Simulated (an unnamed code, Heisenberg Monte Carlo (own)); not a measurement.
# From J_ij to an ordering temperature, by hand: NiO

Task: from a short table of exchange couplings for NiO, derive the molecular field and what follows from it.

Calculated with the unnamed code; PBE with U = 6 eV on Ni d; plane-wave spin-polarised DFT, collinear, PAW, exchange couplings from one run's states; PAW set soft_1.

**Measured values to reproduce.**

“Local correlations, non-local screening, multiplets, and band formation in NiO” (2012, arxiv:1210.6675) quotes from earlier work for NiO, rock salt (NaCl structure) (bulk NiO, value quoted from literature): ordering temperature (Neel temperature) 523 K [Literature value cited from ref 1 in the introduction].

### Step 1. Set-up

It takes space group Fm-3m (No. 225, cubic). The conventional cell has a = 4.172 Å, b = 4.172 Å, c = 4.172 Å, α = 90.00°, β = 90.00°, γ = 90.00°. Nearest to Ni lie 6 O at 2.09 Å. Nearest to O lie 6 Ni at 2.09 Å. Farther neighbours and most contacts between anions are not listed.

Structure file:

```cif
data_structure
_symmetry_space_group_name_H-M 'P 1'
_symmetry_Int_Tables_number 1
_cell_length_a 2.9499
_cell_length_b 2.9499
_cell_length_c 5.8998
_cell_angle_alpha 60.000
_cell_angle_beta 60.000
_cell_angle_gamma 60.000
_cell_volume 36.30
loop_
_atom_site_label
_atom_site_type_symbol
_atom_site_fract_x
_atom_site_fract_y
_atom_site_fract_z
_atom_site_occupancy
Ni1 Ni 0.00000 0.00000 0.00000 1
Ni2 Ni 0.00000 0.00000 0.50000 1
O3 O 0.50000 0.50000 0.25000 1
O4 O 0.50000 0.50000 0.75000 1
```

### Step 2. Given

input.yaml reads:

```yaml
crystal:
  lattice:
    - [0.0, 2.0859016414, 2.0859016414]
    - [2.0859016414, 0.0, 2.0859016414]
    - [4.1718032828, 4.1718032828, 0.0]
  atoms:
    - { symbol: Ni, position: [0.0, 0.0, 0.0], spin: 1.7 }
    - { symbol: Ni, position: [0.0, 0.0, 0.5], spin: -1.7 }
    - { symbol: O, position: [0.5, 0.5, 0.25] }
    - { symbol: O, position: [0.5, 0.5, 0.75] }
magnetization:
  spin_polarized: true
kpoints:
  mp_grid: { grid: [10, 10, 5] }
  band_path:
    path:
      - [0.0, 0.0, 0.0]
      - [0.0, 0.0, -0.5]
      - [0.3125, 0.625, 0.125]
      - [0.3125, 0.6875, 0.5]
      - [0.5, 0.5, 0.5]
      - [0.0, 0.0, 0.0]
      - [0.34375, 0.6875, 0.6875]
    npoints: 11
hamiltonian:
  xc: pbe
  hubbard:
    sites: [{ species: Ni, l: d, u_eff: 6.0, starting_ns: occupation_matrices }]
    projectors: ortho-atomic
  pseudopotentials: { kind: paw, paw: { folder: soft_1 } }
scf:
  occupations: { method: fermi_dirac, width: 0.05 }
  lower_state_search: "off"
output:
  write_bands: true
  eigenstates:
    nscf_kmesh: { grid: [14, 14, 7] }
    top_band: c48
    exchange_couplings: { magnetic: [{ species: Ni }] }
checkpoint:
  read: ground.run
```

Command:

```
$ dft run input.yaml --threads 4 --pin off --max-ram 8192MiB --backend cpu --events-out ev --progress --plain --runs-dir out
```

Numbers of over 12 decimals in the logs are rounded to 6 here.

Output:

```text
[...]
k-point 1 ↑: bands = [... 20 lower, 11.6241, 11.6241, 12.5934, 12.5934, 16.8527, 16.9802, 16.9802, 19.9836, ... 3 higher]
  k-point 2 ↑: bands = [... 20 lower, 11.4001, 11.4001, 12.9587, 12.9587, 16.8535, 16.8535, 18.2456, 19.4502, ... 3 higher]
  k-point 57 ↓: bands = [... 20 lower, 10.7161, 11.3460, 11.5092, 12.0829, 16.7047, 17.1523, 22.9400, 23.2557, ... 3 higher]
Occupation matrices written to <dir>
[key lines of the parts left out:]
SCF converged after 21 iterations
Magnetization: 0.0000 μB (24.0000 up, 24.0000 down)
Free energy (F): -12809.478561 eV
Fermi energy:    14.585206 eV
```

Run time: 4.3 min. Hardware: 4 threads of Intel Xeon 6975P-C (Granite Rapids), shared host; peak memory 1.9 GiB.

This run about the antiferromagnetic state, at constrained moments, gave the couplings below. The convention is E = −Σ J_ij e_i·e_j over ordered pairs of unit vectors, so every pair counts twice and J > 0 favours parallel moments. The Ni atoms that carry the moments see the same couplings, so one of them stands for all; s is +1 for neighbours whose moment is parallel in this state and −1 for opposed ones.

```
distance (Å)  neighbours z   s  J (meV)
        2.95             6  +1    0.645
        2.95             6  -1    0.434
        4.17             6  -1    -8.68
        5.11            12  +1  0.00991
        5.11            12  -1   0.0125
        5.90            12  +1    -0.23
```

Shells beyond 5.90 Å are left out: from this cut on the running sum stays, over the next shells, within 2.5 % of the sum out to 8.8 Å, so closeness to the program's value is partly built in; the exercise shows the formula.

### Step 3. The molecular field

In mean field each spin sees h = 2 J₀ m along its own direction, with J₀ = Σ z s J (the 2 comes from counting each pair twice). For classical unit spins m = coth x − 1/x with x = h/k_BT, which is x/3 for small x, so order sets in at k_BT = 2 J₀/3.

| distance (Å) | z × s × J | term (meV) | running J₀ (meV) | 2 J₀/3k_B (K) |
| --- | --- | --- | --- | --- |
| 2.95 | 6 × (+1) × (0.645) | 3.87 | 3.87 | 29.9 |
| 2.95 | 6 × (-1) × (0.434) | -2.60 | 1.27 | 9.79 |
| 4.17 | 6 × (-1) × (-8.68) | 52.1 | 53.3 | 413 |
| 5.11 | 12 × (+1) × (0.00991) | 0.119 | 53.5 | 414 |
| 5.11 | 12 × (-1) × (0.0125) | -0.150 | 53.3 | 412 |
| 5.90 | 12 × (+1) × (-0.23) | -2.76 | 50.6 | 391 |

With k_B = 0.08617 meV/K: T = 2 × 50.55 / (3 × 0.08617) = 391 K. The program, summing all shells, gives 399 K.

### Step 4. Energies of other orders

The energy of a collinear order is −Σ z s J a spin, with the signs s of that order. Summed by program over every pair out to 8.8 Å, against the free energies of self-consistent runs at a smearing of 0.05 eV (meV a magnetic atom, above «antiferro q=(0,0,1/2) +−»; q in fractions of the reciprocal vectors of the smallest cell):

| typed order | from the couplings | self-consistent | largest moment (μB) |
| --- | --- | --- | --- |
| ferro + | 99.3 | 109 | 1.72 |
| antiferro q=(0,1/2,1/2) +− | 108 | 119 | 1.72 |

### Step 5. What came out

```
J₀ from the table                     : 50.6 meV
mean-field temperature by hand        : 391 K
mean-field temperature of the program : 399 K
```

What this shows: The table gives J₀ = 50.6 meV and a mean-field temperature of 391 K, 1.9 % from the program's value. Summed by distance, the neighbours at 4.17 Å support the order most, with 52.1 meV. The negative terms, 3 of 6, work against the order and lower J₀ by 5.51 meV together. The couplings miss the energies of the other orders by up to 10 %; leaving out the last 1 Å of pairs moves the sums by up to 0.141 meV. Fluctuations lower the estimate: 286 K by Tyablikov, 275 K by Monte Carlo (own code), smoothed heat-capacity peak and 291 K by its susceptibility peak, against 399 K in mean field. Possible causes of the miss against experiment: the U used is a customary value; classical spins order lower than quantum ones.

**Limits.** The temperatures are classical; the common factor (S+1)/S = 2 would raise each of them, so which level comes nearest to experiment can rest on a cancellation. On simple test lattices, Monte Carlo cells of this size put the heat-capacity peak about 5 % under the transition. This exercise is set only for crystals whose listed pairs give the program's mean-field value within 4 %, so that agreement is no test of the method. Temperatures are for classical spins of fixed length. The cell is a database entry; whether it is the phase that this substance takes at low temperature was not checked, so the results belong to this structure alone. The program's own search for lower states was off in the run that this rests on.

Calculation against experiment:

| quantity | measured | mean field, by hand | Tyablikov | Monte Carlo (own code), smoothed heat-capacity peak | its susceptibility peak |
| --- | --- | --- | --- | --- | --- |
| ordering temperature (K) | 523 | 391 (-25.2 %) | 286 (-45.4 %) | 275 (-47.3 %) | 291 (-44.3 %) |

Measured values from arxiv:1210.6675 (2012).

Verdict: For the ordering temperature, of the levels listed nearest comes mean field, by hand (-25.2 %, fair agreement) and farthest Monte Carlo (own code), smoothed heat-capacity peak (-47.3 %, a clear miss). No cell relaxation is part of this session.

[Logs and program files are shortened in this print: banners, set-up blocks, solver, clock and traceback lines can be left out without a mark of their own.]

[Logs are printed without paths, hosts, clocks, repeated set-up lines and the standing remarks that a program may print on its own settings, such as how far it seeks lower states.]

[Hosts, paths, dates, database ids (printed as entryN), source tags and the programs' standing remarks are cut or masked in the printed files.]

[Where a cell is said to come from a database of computed structures, the database is the Materials Project.]
